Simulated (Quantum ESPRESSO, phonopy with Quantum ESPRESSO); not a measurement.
**KCl (Pm-3m): linear response and finite displacements**

Wanted: force constants of KCl (Pm-3m) by two methods.

Main program and level: Quantum ESPRESSO 7.5; DFT LDA, scalar-relativistic, plane waves, PseudoDojo norm-conserving pseudopotentials.

### Step 1. The starting structure

It takes space group Pm-3m (No. 221, cubic). Conventional cell: a = 3.839 Å, b = 3.839 Å, c = 3.839 Å, α = 90.00°, β = 90.00°, γ = 90.00°. Nearest to K lie 8 Cl at 3.32 Å. Nearest to Cl lie 8 K at 3.32 Å. Farther neighbours and most contacts between anions are not listed.

### Step 2. A probe with smearing

A cheap run with smearing and empty bands tells whether the crystal has a gap, which decides between fixed occupations and smearing later on.

File probe.in:

```
&CONTROL
  calculation = 'scf'
  prefix      = 'x'
  outdir      = './tmp'
  pseudo_dir  = './pseudo'
  tprnfor     = .true.
  tstress     = .true.
  verbosity   = 'high'
/
&SYSTEM
  ibrav       = 0
  nat         = 2
  ntyp        = 2
  ecutwfc     = 72.0
  occupations = 'smearing'
  smearing    = 'gaussian'
  degauss     = 0.01
/
&ELECTRONS
  conv_thr         = 1.0d-07
  mixing_beta      = 0.7
  electron_maxstep = 100
/
ATOMIC_SPECIES
 K      39.0983  K.upf
 Cl     35.4500  Cl.upf
CELL_PARAMETERS angstrom
     3.839196000    0.000000000    0.000000000
     0.000000000    3.839196000    0.000000000
     0.000000000    0.000000000    3.839196000
ATOMIC_POSITIONS crystal
 K      0.000000000   0.000000000   0.000000000
 Cl     0.500000000   0.500000000   0.500000000
K_POINTS automatic
 6 6 6 0 0 0
```

Run with:

```
OMP_NUM_THREADS=1 mpirun -n 2 pw.x -nk 2 -in probe.in > probe.out
```

What it wrote:

```text
[banners, grids, parts of the stress and lines that vanish by symmetry left out]
Program PWSCF v.7.5
     Message from routine setup:
     using ibrav=0 with symmetry is DISCOURAGED, use correct ibrav instead
[...]
kinetic-energy cutoff     =      72.0000  Ry
     charge density cutoff     =     288.0000  Ry
     scf convergence threshold =      1.0E-07
[...]
Exchange-correlation= SLA  PW   NOGX NOGC
                           (   1   4   0   0   0   0   0)
[...]
48 Sym. Ops., with inversion, found
[...]
(     0          1          0      )
                  (     0          0          1      )
[...]
(  0.0000000  1.0000000  0.0000000 )
                  (  0.0000000  0.0000000  1.0000000 )
[...]
(     0         -1          0      )
                  (     0          0          1      )
[...]
(     0          0          1      )
                  (     1          0          0      )
[...]
( -1.0000000  0.0000000  0.0000000 )
                  (  0.0000000  1.0000000  0.0000000 )
[...]
number of k points=    20  Gaussian smearing, width (Ry)=  0.0100
[...]
c_bands:  1 eigenvalues not converged
[...]
End of self-consistent calculation
[...]
the Fermi energy is     3.4863 ev
!    total energy              =     -92.92149975 Ry
[...]
convergence has been achieved in   6 iterations
[...]
atom    1 type  1   force =     0.00000000    0.00000000    0.00000000
     atom    2 type  2   force =     0.00000000    0.00000000    0.00000000
[...]
Total force =     0.000000     Total SCF correction =     0.000000
[...]
total   stress  (Ry/bohr**3)                   (kbar)     P=      -31.68
[...]
XML data file, charge density, pseudopotentials, collected wavefunctions

   JOB DONE.
```

Run time: 5.6 s. Hardware: 2 MPI ranks of Arm Neoverse V2, shared host; 11 s of CPU time.

This step gave:

* volume per atom: 28.29 Å³
* pressure: -3.168 GPa
* gap on the k-mesh: 4.364 eV

A gap of 4.4 eV opens on this mesh, so the crystal is taken as an insulator; the start stands at -3.2 GPa.

### Step 3. Relaxing the cell and atoms

The harmonic expansion starts where the forces on the atoms vanish, and stress shifts the frequencies, so cell and atoms are relaxed with tight thresholds.

File relax.in:

```
&CONTROL
  calculation   = 'vc-relax'
  prefix        = 'x'
  outdir        = './tmp'
  pseudo_dir    = './pseudo'
  tprnfor       = .true.
  tstress       = .true.
  forc_conv_thr = 2.0d-05
  etot_conv_thr = 1.0d-07
  nstep         = 40
/
&SYSTEM
  ibrav       = 0
  nat         = 2
  ntyp        = 2
  ecutwfc     = 72.0
  occupations = 'fixed'
  nbnd        = 10
/
&ELECTRONS
  conv_thr         = 1.0d-11
  mixing_beta      = 0.7
  electron_maxstep = 100
/
&IONS
/
&CELL
  press_conv_thr = 0.1
/
ATOMIC_SPECIES
 K      39.0983  K.upf
 Cl     35.4500  Cl.upf
CELL_PARAMETERS angstrom
     3.839196000    0.000000000    0.000000000
     0.000000000    3.839196000    0.000000000
     0.000000000    0.000000000    3.839196000
ATOMIC_POSITIONS crystal
 K      0.000000000   0.000000000   0.000000000
 Cl     0.500000000   0.500000000   0.500000000
K_POINTS automatic
 6 6 6 0 0 0
```

Run with:

```
OMP_NUM_THREADS=1 mpirun -n 2 pw.x -nk 2 -in relax.in > relax.out
```

What it wrote:

```text
[banners, grids, parts of the stress and lines that vanish by symmetry left out]
[banner, memory and clock lines left out]
Program PWSCF v.7.5

[...]
kinetic-energy cutoff     =      72.0000  Ry
     charge density cutoff     =     288.0000  Ry
     scf convergence threshold =      1.0E-11
[...]
energy convergence thresh.=      1.0E-07
     force convergence thresh. =      2.0E-05
     press convergence thresh. =      1.0E-01
     Exchange-correlation= SLA  PW   NOGX NOGC
                           (   1   4   0   0   0   0   0)
[...]
48 Sym. Ops., with inversion, found
[...]
number of k points=    20
[...]
End of self-consistent calculation
[...]
highest occupied, lowest unoccupied level (ev):     1.9265    6.2906
!    total energy              =     -92.92149977 Ry
[...]
convergence has been achieved in   9 iterations
[...]
atom    1 type  1   force =     0.00000000    0.00000000    0.00000000
     atom    2 type  2   force =     0.00000000    0.00000000    0.00000000
     Total force =     0.000000     Total SCF correction =     0.000000
[...]
total   stress  (Ry/bohr**3)                   (kbar)     P=      -31.67
[...]
number of bfgs steps    =   0
[...]
CELL_PARAMETERS (angstrom)
[...]
ATOMIC_POSITIONS (crystal)
K                0.0000000000        0.0000000000        0.0000000000
Cl               0.5000000000        0.5000000000        0.5000000000
[...]
New effective cutoffs (rho, wfc):  289.62   72.74
[...]
End of self-consistent calculation
[...]
highest occupied, lowest unoccupied level (ev):     2.0558    6.4858
!    total energy              =     -92.92277977 Ry
[...]
convergence has been achieved in   7 iterations
[...]
atom    1 type  1   force =     0.00000000    0.00000000    0.00000000
     atom    2 type  2   force =     0.00000000    0.00000000    0.00000000
     Total force =     0.000000     Total SCF correction =     0.000000
[...]
total   stress  (Ry/bohr**3)                   (kbar)     P=      -29.69
[...]
number of bfgs steps    =   1
[...]
WARNING: bfgs curvature condition failed, Theta= 0.863
[...]
CELL_PARAMETERS (angstrom)
[...]
ATOMIC_POSITIONS (crystal)
K                0.0000000000        0.0000000000        0.0000000000
Cl               0.5000000000        0.5000000000        0.5000000000
[...]
New effective cutoffs (rho, wfc):  294.38   73.94
[...]
End of self-consistent calculation
[...]
highest occupied, lowest unoccupied level (ev):     2.2564    6.7894
!    total energy              =     -92.92451034 Ry
[...]
convergence has been achieved in   8 iterations
[...]
atom    1 type  1   force =     0.00000000    0.00000000    0.00000000
     atom    2 type  2   force =     0.00000000    0.00000000    0.00000000
     Total force =     0.000000     Total SCF correction =     0.000000
[...]
total   stress  (Ry/bohr**3)                   (kbar)     P=      -26.31
[...]
number of bfgs steps    =   2
[...]
CELL_PARAMETERS (angstrom)
[...]
ATOMIC_POSITIONS (crystal)
[...]
New effective cutoffs (rho, wfc):  301.75   75.79
[...]
End of self-consistent calculation
[...]
atom    2 type  2   force =     0.00000000    0.00000000    0.00000000
     Total force =     0.000000     Total SCF correction =     0.000000
[...]
total   stress  (Ry/bohr**3)                   (kbar)     P=       -7.95
[...]
number of bfgs steps    =   4
[...]
CELL_PARAMETERS (angstrom)
[...]
ATOMIC_POSITIONS (crystal)
[...]
New effective cutoffs (rho, wfc):  320.74   80.56
[...]
highest occupied, lowest unoccupied level (ev):     3.4193    8.5749
!    total energy              =     -92.92878725 Ry
[...]
convergence has been achieved in   7 iterations
[...]
atom    1 type  1   force =     0.00000000    0.00000000    0.00000000
     atom    2 type  2   force =     0.00000000    0.00000000    0.00000000
     Total force =     0.000000     Total SCF correction =     0.000000
[...]
total   stress  (Ry/bohr**3)                   (kbar)     P=        1.66
[...]
number of bfgs steps    =   5
[...]
CELL_PARAMETERS (angstrom)
[...]
ATOMIC_POSITIONS (crystal)
[...]
New effective cutoffs (rho, wfc):  319.47   80.24
[...]
highest occupied, lowest unoccupied level (ev):     3.3612    8.4846
!    total energy              =     -92.92879742 Ry
[...]
convergence has been achieved in   7 iterations
[...]
atom    1 type  1   force =     0.00000000    0.00000000    0.00000000
     atom    2 type  2   force =     0.00000000    0.00000000    0.00000000
     Total force =     0.000000     Total SCF correction =     0.000000
[...]
total   stress  (Ry/bohr**3)                   (kbar)     P=       -0.10
[...]
number of bfgs steps    =   6
[...]
CELL_PARAMETERS (angstrom)
[...]
ATOMIC_POSITIONS (crystal)
[...]
New effective cutoffs (rho, wfc):  319.54   80.26
[...]
End of self-consistent calculation
[...]
highest occupied, lowest unoccupied level (ev):     3.3644    8.4896
!    total energy              =     -92.92879746 Ry
[...]
convergence has been achieved in   5 iterations
[...]
atom    1 type  1   force =     0.00000000    0.00000000    0.00000000
     atom    2 type  2   force =     0.00000000    0.00000000    0.00000000
     Total force =     0.000000     Total SCF correction =     0.000000
[...]
total   stress  (Ry/bohr**3)                   (kbar)     P=       -0.00
[...]
bfgs converged in   8 scf cycles and   7 bfgs steps
[...]
End of BFGS Geometry Optimization
     Final enthalpy           =     -92.9287974551 Ry
     File ./tmp/x.bfgs deleted, as requested
[...]
CELL_PARAMETERS (angstrom)
[...]
ATOMIC_POSITIONS (crystal)
K                0.0000000000        0.0000000000        0.0000000000
Cl               0.5000000000        0.5000000000        0.5000000000
[...]
Final scf calculation at the relaxed structure.
[...]
kinetic-energy cutoff     =      72.0000  Ry
     charge density cutoff     =     288.0000  Ry
     scf convergence threshold =      1.0E-13
[...]
press convergence thresh. =      1.0E-01
     Exchange-correlation= SLA  PW   NOGX NOGC
                           (   1   4   0   0   0   0   0)
[...]
48 Sym. Ops., with inversion, found
[...]
number of k points=    20
[...]
c_bands:  1 eigenvalues not converged
     c_bands:  1 eigenvalues not converged
     c_bands:  1 eigenvalues not converged
[...]
End of self-consistent calculation
[...]
highest occupied, lowest unoccupied level (ev):     3.3644    8.4896
!    total energy              =     -92.92878763 Ry
[...]
convergence has been achieved in  10 iterations
[...]
atom    1 type  1   force =     0.00000000    0.00000000    0.00000000
     atom    2 type  2   force =     0.00000000    0.00000000    0.00000000
     Total force =     0.000000     Total SCF correction =     0.000000
[...]
total   stress  (Ry/bohr**3)                   (kbar)     P=       -0.05
[...]
XML data file, charge density, pseudopotentials, collected wavefunctions
```

Run time: 41 s. Hardware: 2 MPI ranks.

Step by step:

| step | energy less that of the first step (eV) | largest force (eV/Å) | pressure (GPa) | volume (Å³) |
| --- | --- | --- | --- | --- |
| 1 | 0.0000 | 0.0000 | -3.17 | 56.59 |
| 2 | -0.0174 | 0.0000 | -2.97 | 55.68 |
| 3 | -0.0410 | 0.0000 | -2.63 | 54.33 |
| 4 | -0.0698 | 0.0000 | -2.01 | 52.36 |
| 5 | -0.0956 | 0.0000 | -0.80 | 49.48 |
| 6 | -0.0992 | 0.0000 | 0.17 | 47.77 |
| 7 | -0.0993 | 0.0000 | -0.01 | 48.06 |
| 8 | -0.0993 | 0.0000 | 0.00 | 48.05 |
| 9 | -0.0992 | 0.0000 | -0.01 | 48.05 |

| conventional cell, symmetrised | before | after | change |
| --- | --- | --- | --- |
| a (Å) | 3.839 | 3.635 | -5.3 % |
| b (Å) | 3.839 | 3.635 | -5.3 % |
| c (Å) | 3.839 | 3.635 | -5.3 % |
| volume (Å³/atom) | 28.29 | 24.02 | -15.1 % |

Final coordinates:

```
K Cl
1.0
     3.63538    0.00000    0.00000
     0.00000    3.63538    0.00000
     0.00000    0.00000    3.63538
K Cl
1 1
Direct
  0.00000 0.00000 0.00000
  0.50000 0.50000 0.50000
```

The last row of the table of steps is pw.x's closing run on a basis chosen anew for the final cell, so its energy can jump.

This step gave:

```yaml
volume_per_atom: 24.02 Å³
pressure: -0.005 GPa
gap_on_the_k_mesh: 5.125 eV
```

The volume changes by -15.1 % from the cell with which this run began.

### Step 4. Self-consistent run for the response

The response is built on this ground state, so it is converged far tighter than an energy would need. With a gap, occupations are fixed, which also allows the response to an electric field.

File scf.in:

```
&CONTROL
  calculation = 'scf'
  prefix      = 'x'
  outdir      = './tmp'
  pseudo_dir  = './pseudo'
  tprnfor     = .true.
  tstress     = .true.
/
&SYSTEM
  ibrav       = 0
  nat         = 2
  ntyp        = 2
  ecutwfc     = 72.0
  occupations = 'fixed'
  nbnd        = 10
/
&ELECTRONS
  conv_thr         = 1.0d-12
  mixing_beta      = 0.7
  electron_maxstep = 100
/
ATOMIC_SPECIES
 K      39.0983  K.upf
 Cl     35.4500  Cl.upf
CELL_PARAMETERS angstrom
     3.635377849    0.000000000    0.000000000
     0.000000000    3.635377849    0.000000000
     0.000000000    0.000000000    3.635377849
ATOMIC_POSITIONS crystal
 K      0.000000000   0.000000000   0.000000000
 Cl     0.500000000   0.500000000   0.500000000
K_POINTS automatic
 6 6 6 0 0 0
```

Run with:

```
OMP_NUM_THREADS=1 mpirun -n 2 pw.x -nk 2 -in scf.in > scf.out
```

What it wrote:

```text
[banners, grids, parts of the stress and lines that vanish by symmetry left out]
[banner, memory and clock lines left out]
Program PWSCF v.7.5

[...]
kinetic-energy cutoff     =      72.0000  Ry
     charge density cutoff     =     288.0000  Ry
     scf convergence threshold =      1.0E-12
[...]
Exchange-correlation= SLA  PW   NOGX NOGC
                           (   1   4   0   0   0   0   0)
[...]
48 Sym. Ops., with inversion, found
[...]
number of k points=    20
[...]
c_bands:  1 eigenvalues not converged
[...]
End of self-consistent calculation
[...]
highest occupied, lowest unoccupied level (ev):     3.3644    8.4896
!    total energy              =     -92.92878763 Ry
[...]
convergence has been achieved in  10 iterations
[...]
atom    1 type  1   force =     0.00000000    0.00000000    0.00000000
     atom    2 type  2   force =     0.00000000    0.00000000    0.00000000
     Total force =     0.000000     Total SCF correction =     0.000000
[...]
total   stress  (Ry/bohr**3)                   (kbar)     P=       -0.05
[...]
XML data file, charge density, pseudopotentials, collected wavefunctions
```

Run time: 6.4 s. Hardware: 2 MPI ranks; 13 s of CPU time.

The cell stands at -0.005 GPa, close enough for phonons.

(Continued in part 2 of 4.)

[Host names and launcher messages were left out of these logs when they were recorded.]

[Logs are printed without paths, hosts, clocks, repeated set-up lines and the standing remarks that a program may print on its own settings, such as how far it seeks lower states.]

[Hosts, paths, dates, database ids (printed as entryN), source tags and the programs' standing remarks are cut or masked in the printed files.]
